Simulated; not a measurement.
## Optical response of NaBrO4 (model structure)

What colour and refractive index does NaBrO4 (model structure) have at this level of theory? The cell was made here by substitution or stacking, whether or not such a phase is known. It was built so: All Cl replaced by Br and K replaced by Na in the F-43m structure of KClO4.

Method: DFT, PBE, plane-wave PAW, default files, scalar-relativistic, independent-particle optical response without local fields.

This account leaves out most program logs.

## (1) Set-up

Symmetry: F-43m, No. 216, cubic system. The conventional cell has a = 7.246 Å, b = 7.246 Å, c = 7.246 Å, α = 90.00°, β = 90.00°, γ = 90.00°. Nearest to Br lie 4 O at 1.59 Å. Nearest to Na lie 12 O at 3.00 Å. Nearest to O lie 1 Br at 1.59 Å and 3 Na at 3.00 Å. All Cl replaced by Br and K replaced by Na in the F-43m structure of KClO4. Farther neighbours and most contacts between anions are not listed.

## (2) Relaxation

Spectra hang on bond lengths, so the cell is first brought to its minimum.

This step: DFT, PBE, plane-wave PAW, default files, scalar-relativistic, relaxation.

Input file input.yaml:

```yaml
crystal:
  lattice:
    - [0.0, 3.62275308, 3.62275308]
    - [3.62275308, 0.0, 3.62275308]
    - [3.62275308, 3.62275308, 0.0]
  atoms:
    - { symbol: Br, position: [0.0, 0.0, 0.0] }
    - { symbol: Na, position: [0.5, 0.5, 0.5] }
    - { symbol: O, position: [0.381, 0.873, 0.873] }
    - { symbol: O, position: [0.873, 0.873, 0.873] }
    - { symbol: O, position: [0.873, 0.873, 0.381] }
    - { symbol: O, position: [0.873, 0.381, 0.873] }
kpoints:
  mp_grid: { grid: [6, 6, 6] }
scf:
  occupations: { method: fermi_dirac, width: 0.05 }
hamiltonian:
  xc: pbe
  pseudopotentials: { kind: paw }
output:
  forces: true
  stress: true
relax:
  f_tol: 0.02
  max_steps: 50
  cell: {}
```

Launch:

```console
> dft run input.yaml --threads 2 --pin off --max-ram 5120MiB --backend cpu --events-out ev --progress --plain --runs-dir out
```

Run time: 19 s. Hardware: 2 threads of Arm Neoverse V2, shared host; peak memory 0.36 GiB; 37 s of CPU time.

Step by step:

```
step  energy less that of the first step (eV)  largest force component (eV/Å)  pressure (GPa)  volume (Å³)
   1                                   0.0000                          0.8653           12.04        95.09
   2                                  -0.3335                          0.6399            3.71       109.45
   3                                  -0.3628                          0.4004           -1.08       108.90
   4                                  -0.3897                          0.0333           -0.05       110.92
   5                                  -0.3891                          0.0025            0.02       111.21
  6*                                  -0.5045                          0.0003            1.49       111.21
   7                                  -0.5180                          0.0209            0.78       115.18
   8                                  -0.5117                          0.0015            0.11       118.77
   9                                  -0.5088                          0.0004            0.01       119.43
 10*                                  -0.5424                          0.0013            0.10       119.43
  11                                  -0.5407                          0.0016            0.01       120.17
 12*                                  -0.5428                          0.0016            0.02       120.17
```

Relaxation steps marked * repeat the geometry before them on a plane-wave basis chosen anew for their cell, so energy and pressure can jump there.

Forces are held to the 24 operations that the run works with; a distortion that breaks them can't arise in this run.

```
conventional cell, symmetrised  before  after   change
                         a (Å)   7.246  7.833   +8.1 %
                         b (Å)   7.246  7.833   +8.1 %
                         c (Å)   7.246  7.833   +8.1 %
              volume (Å³/atom)   15.85  20.03  +26.4 %
```

The atoms that moved most (Å, as changes of fractional coordinates times the final cell):

```
atom      dx      dy      dz  length
  O3   0.045  -0.045  -0.045   0.078
  O5  -0.045  -0.045   0.045   0.078
  O6  -0.045   0.045  -0.045   0.078
  O4   0.045   0.045   0.045   0.078
```

The relaxed structure:

```xyz
6
Lattice="0.0000 3.9167 3.9167 3.9167 0.0000 3.9167 3.9167 3.9167 0.0000" Properties=species:S:1:pos:R:3 pbc="T T T"
Br    0.0000    0.0000    0.0000
Na    3.9167    3.9167    3.9167
O     6.8839    4.8663    4.8663
O     6.8839    6.8839    6.8839
O     4.8663    4.8663    6.8839
O     4.8663    6.8839    4.8663
```

The relaxation ends with a largest force component of 0.0016 eV/Å and a pressure of 0.02 GPa.

## (3) Ground state and bands

First the ground state: is it a metal or has it a gap?

This step: DFT, PBE, plane-wave PAW, default files, scalar-relativistic, ground state.

Input file input.yaml:

```yaml
crystal:
  lattice:
    - [0.0, 3.9167373929, 3.9167373929]
    - [3.9167373929, 0.0, 3.9167373929]
    - [3.9167373929, 3.9167373929, 0.0]
  atoms:
    - { symbol: Br, position: [0.0, 0.0, 0.0] }
    - { symbol: Na, position: [0.5, 0.5, 0.5] }
    - { symbol: O, position: [0.3636647028, 0.8787784324, 0.8787784324] }
    - { symbol: O, position: [0.8787784324, 0.8787784324, 0.8787784324] }
    - { symbol: O, position: [0.8787784324, 0.8787784324, 0.3636647028] }
    - { symbol: O, position: [0.8787784324, 0.3636647028, 0.8787784324] }
kpoints:
  mp_grid: { grid: [5, 5, 5] }
  band_path:
    path:
      - [[0.0, 0.0, 0.0], [0.5, 0.0, 0.5], [0.5, 0.25, 0.75], [0.375, 0.375, 0.75], [0.0, 0.0, 0.0], [0.5, 0.5, 0.5], [0.625, 0.25, 0.625], [0.5, 0.25, 0.75], [0.5, 0.5, 0.5], [0.375, 0.375, 0.75]]
      - [[0.625, 0.25, 0.625], [0.5, 0.0, 0.5]]
    npoints: 7
scf:
  occupations: { method: fermi_dirac, width: 0.05 }
  n_extra_bands: 10
hamiltonian:
  xc: pbe
  pseudopotentials: { kind: paw }
output:
  forces: true
  stress: true
  populations: true
  write_bands: true
```

Wall time 6.1 s (2 threads); peak memory 0.39 GiB.

Numbers from this step:

```
free energy                  : -6530.4021 eV
Fermi energy                 : 1.467 eV
gap by band count            : 2.855 eV
electrons                    : 40
symmetry operations          : 24
pressure                     : 0.01958 GPa
gap on the k-mesh            : 2.855 eV
volume                       : 120.2 Å³
gap on the path              : 2.855 eV
least direct gap on the path : 2.859 eV
```

There is a gap, 2.85 eV on the path, so no carriers' term is needed. The cell is left with a pressure of 0.0 GPa after its relaxation.

Electronic bands along the path, in eV, zero at the Fermi level; v1 is the highest filled band, c1 the lowest empty one:

```
          point     v4     v3     v2     v1    c1    c2    c3    c4
              Γ  -2.80  -1.51  -1.51  -1.51  1.34  3.40  4.92  4.92
0.43 of the way  -2.94  -1.69  -1.65  -1.65  1.98  3.86  4.92  5.23
              X  -3.08  -2.04  -1.80  -1.80  2.89  4.84  5.20  5.69
0.57 of the way  -2.94  -2.03  -1.86  -1.85  2.90  4.95  5.23  5.54
              W  -2.87  -2.02  -1.91  -1.88  2.91  5.06  5.26  5.41
0.43 of the way  -2.89  -2.03  -1.95  -1.81  2.89  5.03  5.23  5.45
              K  -2.94  -2.01  -2.00  -1.74  2.86  5.00  5.21  5.51
0.57 of the way  -2.81  -1.80  -1.69  -1.56  2.00  3.91  4.99  5.20
              Γ  -2.80  -1.51  -1.51  -1.51  1.34  3.40  4.92  4.92
0.43 of the way  -2.84  -1.69  -1.69  -1.51  1.81  3.74  4.98  5.12
              L  -2.95  -1.95  -1.95  -1.51  2.41  4.77  5.13  5.44
0.57 of the way  -2.92  -2.04  -1.96  -1.64  2.67  4.96  5.12  5.40
              U  -2.94  -2.01  -2.00  -1.74  2.86  5.00  5.21  5.51
0.43 of the way  -2.90  -2.02  -1.97  -1.78  2.88  5.02  5.22  5.47
              W  -2.87  -2.02  -1.91  -1.88  2.91  5.06  5.26  5.41
0.57 of the way  -2.92  -2.03  -1.95  -1.62  2.62  4.92  5.13  5.38
              L  -2.95  -1.95  -1.95  -1.51  2.41  4.77  5.13  5.44
0.57 of the way  -2.92  -2.04  -1.96  -1.64  2.67  4.96  5.12  5.40
              K  -2.94  -2.01  -2.00  -1.74  2.86  5.00  5.21  5.51
      jump to U  -2.94  -2.01  -2.00  -1.74  2.86  5.00  5.21  5.51
0.43 of the way  -3.01  -2.03  -1.89  -1.78  2.89  4.90  5.21  5.62
              X  -3.08  -2.04  -1.80  -1.80  2.89  4.84  5.20  5.69
```

(Continued in part 2 of 2.)

[Logs are printed without paths, hosts, clocks, repeated set-up lines and the standing remarks that a program may print on its own settings, such as how far it seeks lower states.]

[Hosts, paths, dates, database ids (printed as entryN), source tags and the programs' standing remarks are cut or masked in the printed files.]
